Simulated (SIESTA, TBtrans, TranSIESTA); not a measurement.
# Green-function transport: 1,7-heptanediamine between two Au chains, part 3 of 3

The experiment to be met: break-junction conductances of alkanediamines with 2 to 8 carbon atoms on gold decay with β = 0.91 ± 0.03 per methylene group (Single-molecule circuits with well-defined molecular conductance (2006), arXiv cond-mat/0603281). Wanted: T(E) and the current-voltage curve of 1,7-heptanediamine between two Au chains. The current runs along the third cell vector; the first and last atoms are layers of the leads.

SIESTA 5.4.2, TranSIESTA 5.4.2 and TBtrans 5.4.2; PBE, numerical atomic orbitals (DZP), PseudoDojo norm-conserving files converted to PSML; Green functions with half-infinite leads (the session's first sound run).

So far, transmission at the Fermi level: step 4 (transmission at zero bias) 7.5e-5; step 8 (bias 0.4 V) 7.0e-5; step 12 (bias 1 V) 6.9e-5; step 15 (case bias reversed, bias -0.2 V) 6.7e-5; step 16 (case bias reversed, bias -0.4 V) 7.0e-5.

## 18. Transmission and current under bias, case bias reversed, bias -0.6 V

This step: PBE, numerical atomic orbitals (DZP), PseudoDojo norm-conserving files converted to PSML; open system by non-equilibrium Green functions (TBtrans 5.4.2).

Contents of TBT.fdf:

```
TS.Voltage -0.6 eV
%block TBT.k
  1 0 0 0.0
  0 1 0 0.0
  0 0 1 0.0
%endblock TBT.k
%block TBT.Contour.line
  from -2.0125 eV to 2.0125 eV
  delta 0.025 eV
  method mid-rule
%endblock TBT.Contour.line
TBT.T.Bulk true
TBT.DOS.Gf true
TBT.T.Eig 3
TBT.Elecs.Eta 0.0001 eV
TBT.DOS.A true
TBT.Current.Orb true
%include DEV.fdf
```

On the command line:

```bash
$ OMP_NUM_THREADS=1 mpirun -n 4 tbtrans TBT.fdf > reverse.tbt-0.6.out
```

Wall time 3.3 s (4 MPI ranks of Arm Neoverse N1, shared host); peak memory 0.27 GiB.

One spin; bias -0.6 V. Table of transmission by energy, zero at the mean Fermi level:

energy (eV), log10 transmission and a bar from the least value:
```
   -2.000       -2.6 ############################
   -1.900       -2.7 ###########################
   -1.800       -2.5 #############################
   -1.750       -2.4 ##############################
   -1.700       -2.5 ##############################
   -1.600       -2.6 ############################
   -1.500       -2.9 #########################
   -1.400       -3.1 #######################
   -1.300       -3.2 #####################
   -1.200       -3.3 ####################
   -1.100       -3.4 ###################
   -1.000       -3.5 ##################
   -0.900       -3.6 #################
   -0.800       -3.7 ################
   -0.700       -3.7 ###############
   -0.600       -3.8 ###############
   -0.500       -3.9 ##############
   -0.400       -4.0 #############
   -0.300       -4.0 #############
   -0.200       -4.0 ############
   -0.100       -4.1 ###########
    0.000       -4.1 ###########
    0.100       -4.2 ##########
    0.200       -4.3 #########
    0.300       -4.3 #########
    0.400       -4.4 ########
    0.500       -4.4 #######
    0.600       -4.5 #######
    0.700       -4.5 ######
    0.800       -4.6 ######
    0.900       -4.6 #####
    1.000       -4.7 ####
    1.100       -4.7 ####
    1.200       -4.8 ###
    1.300       -4.8 ###
    1.400       -4.9 ##
    1.500       -4.9 ##
    1.600       -4.9 ##
    1.700       -5.0 #
    1.800       -5.0 #
    1.900       -5.1 
    2.000       -5.1
```

The current is -3.40 nA for both spins, so I/V is 7.3e-5 G0. TBtrans prints one spin, half of that.

## 19. Side by side

The series side by side:

```csv
bias (V),"current (A, both spins)"
-0.6,-3.40e-9
-0.4,-2.24e-9
-0.2,-1.09e-9
0.2,1.09e-9
0.4,2.24e-9
0.6,3.39e-9
0.8,4.56e-9
1,5.75e-9
```

The runs together. Transmission against energy, zero at the mean Fermi level:

```csv
energy (eV),-0.6,-0.4,0.2,0.4,0.8,1
-2.000,0.00238,0.00372,0.00830,0.00372,0.00554,0.00163
-1.925,0.00200,0.00446,0.0103,0.00446,0.00146,0.00534
-1.825,0.00292,0.00560,0.00714,0.00560,0.00139,9.4e-4
-1.800,0.00326,0.00541,0.00603,0.00541,0.00155,9.1e-4
-1.750,0.00370,0.00448,0.00423,0.00447,0.00203,0.00102
-1.600,0.00224,0.00189,0.00168,0.00188,0.00255,0.00217
-1.400,8.9e-4,7.9e-4,7.5e-4,7.9e-4,9.8e-4,0.00120
-1.200,4.6e-4,4.3e-4,4.4e-4,4.3e-4,5.0e-4,5.4e-4
-1.000,2.9e-4,3.0e-4,2.9e-4,3.0e-4,3.1e-4,3.3e-4
-0.800,2.2e-4,2.1e-4,2.0e-4,2.1e-4,2.2e-4,2.3e-4
-0.600,1.6e-4,1.6e-4,1.6e-4,1.6e-4,1.5e-4,1.4e-4
-0.400,1.1e-4,1.2e-4,1.3e-4,1.2e-4,1.2e-4,1.2e-4
-0.200,9.4e-5,9.8e-5,8.7e-5,9.8e-5,9.1e-5,8.7e-5
0.000,7.2e-5,7.0e-5,6.7e-5,7.0e-5,7.1e-5,6.9e-5
0.200,5.0e-5,5.6e-5,5.6e-5,5.6e-5,5.2e-5,5.4e-5
0.400,4.2e-5,4.2e-5,4.2e-5,4.2e-5,4.3e-5,3.9e-5
0.600,3.3e-5,3.2e-5,3.2e-5,3.2e-5,3.3e-5,3.3e-5
0.800,2.5e-5,2.5e-5,2.5e-5,2.5e-5,2.6e-5,2.6e-5
1.000,2.0e-5,2.0e-5,2.0e-5,2.0e-5,2.0e-5,2.1e-5
1.200,1.6e-5,1.6e-5,1.6e-5,1.6e-5,1.7e-5,1.7e-5
1.400,1.4e-5,1.3e-5,1.3e-5,1.3e-5,1.4e-5,1.4e-5
1.600,1.1e-5,1.1e-5,1.1e-5,1.1e-5,1.1e-5,1.2e-5
1.800,9.6e-6,9.6e-6,9.6e-6,9.6e-6,9.7e-6,9.7e-6
2.000,8.2e-6,8.2e-6,8.2e-6,8.2e-6,8.2e-6,8.2e-6
```

## 20. Current against voltage, case bias reversed

This step: PBE, numerical atomic orbitals (DZP), PseudoDojo norm-conserving files converted to PSML; open system by non-equilibrium Green functions (SIESTA post-processed).

The current through one cell, both spins by bias:

```csv
bias (V),self-consistent (nA),from the zero-bias transmission (nA)
0.000,0,0
-0.200,-1.09,-1.14
-0.400,-2.24,-2.19
-0.600,-3.40,-3.36
```

## 21. The electrode run with other settings

This step: PBE, numerical atomic orbitals (DZP), PseudoDojo norm-conserving files converted to PSML; periodic bulk run (SIESTA 5.4.2).

System of this step: principal layer of the lead. The cell holds 3 atoms: 3 Au. Cell: a = 10.609 Å, b = 10.902 Å, c = 7.800 Å, α = 90.0°, β = 90.0°, γ = 90.0°. Vacuum lies along a and b. The structure's axis is c.

Contents of ELEC.fdf:

```
SystemLabel ELEC
NumberOfAtoms 3
NumberOfSpecies 4
%block ChemicalSpeciesLabel
  1 79 Au
  2 1 H
  3 7 N
  4 6 C
%endblock ChemicalSpeciesLabel
LatticeConstant 1.0 Ang
%block LatticeVectors
  10.609207 0.000000 0.000000
  0.000000 10.901549 0.000000
  0.000000 0.000000 7.800000
%endblock LatticeVectors
AtomicCoordinatesFormat Ang
%block AtomicCoordinatesAndAtomicSpecies
  5.304603 5.450774 1.300000 1
  5.304603 5.450774 3.900000 1
  5.304603 5.450774 6.500000 1
%endblock AtomicCoordinatesAndAtomicSpecies
XC.Functional GGA
XC.Authors PBE
PAO.BasisSize DZP
PAO.EnergyShift 0.01 Ry
PAO.SplitNorm 0.15
Mesh.Cutoff 300 Ry
ElectronicTemperature 300 K
Spin non-polarized
MaxSCFIterations 50
SCF.MustConverge true
SCF.DM.Tolerance 0.0001
SCF.H.Tolerance 0.001 eV
SCF.Mixer.Method Pulay
SCF.Mixer.Weight 0.1
SCF.Mixer.History 10
WriteMullikenPop 1
%block kgrid.MonkhorstPack
  1 0 0 0.0
  0 1 0 0.0
  0 0 40 0.0
%endblock kgrid.MonkhorstPack
Diag.ParallelOverK true
TS.HS.Save true
TS.DE.Save true
```

On the command line:

```bash
$ OMP_NUM_THREADS=1 mpirun -n 4 siesta ELEC.fdf > main.v0.lead.out
```

Run time: 0.54 s. Hardware: 4 MPI ranks; peak memory 0.27 GiB.

The program refused the input before any cycle.

The fault put into the input: a pseudopotential set that isn't there (pseudo = "dojo-sr-scan-0.4").

The files named were not found; the set has to be one that is installed.

## 22. Outcome

| Item | Value |
| --- | --- |
| conductance, first run | 7.7e-5 G₀ |
| current at 1 V, first run | 5.75 nA |
| current at -0.6 V, bias reversed | -3.40 nA |

In words: The junction conducts 7.7e-5 G0 at zero bias and carries 5.75 nA at 1 V. At ±0.6 V the two polarities carry the same current, as the symmetry of the junction demands. The junction passes 0.0043 % of what the lead's channels allow (their thermal mean is 1.78), which is tunnelling. At 1 V the self-consistent current is 0.96 times what the zero-bias transmission gives. The geometry stands as built, unrelaxed; at zero bias the first case bears forces up to 4.4 eV/Å on atoms away from the electrode layers. The open region's charge is off by over 0.1 electron in 6 of the runs shown, so levels there can be shifted. Semilocal functionals misplace molecular levels, as a rule towards the Fermi level. A band edge of the lead lies within 0.04 eV of the Fermi level in the case first run, so small shifts move those values. The leads are evenly spaced chains of single atoms, an idealisation: real ones can dimerise or buckle, and some carry moments. Spin-orbit coupling is left out. Of the session's 25 records, 6 are not shown: repeated electrode runs and relaxations, cycles of the same form as earlier ones, some side tests of settings, or summaries that rest on unsound runs.

[Logs are printed without paths, hosts, clocks, repeated set-up lines and the standing remarks that a program may print on its own settings, such as how far it seeks lower states.]

[Hosts, paths, dates, database ids (printed as entryN), source tags and the programs' standing remarks are cut or masked in the printed files.]
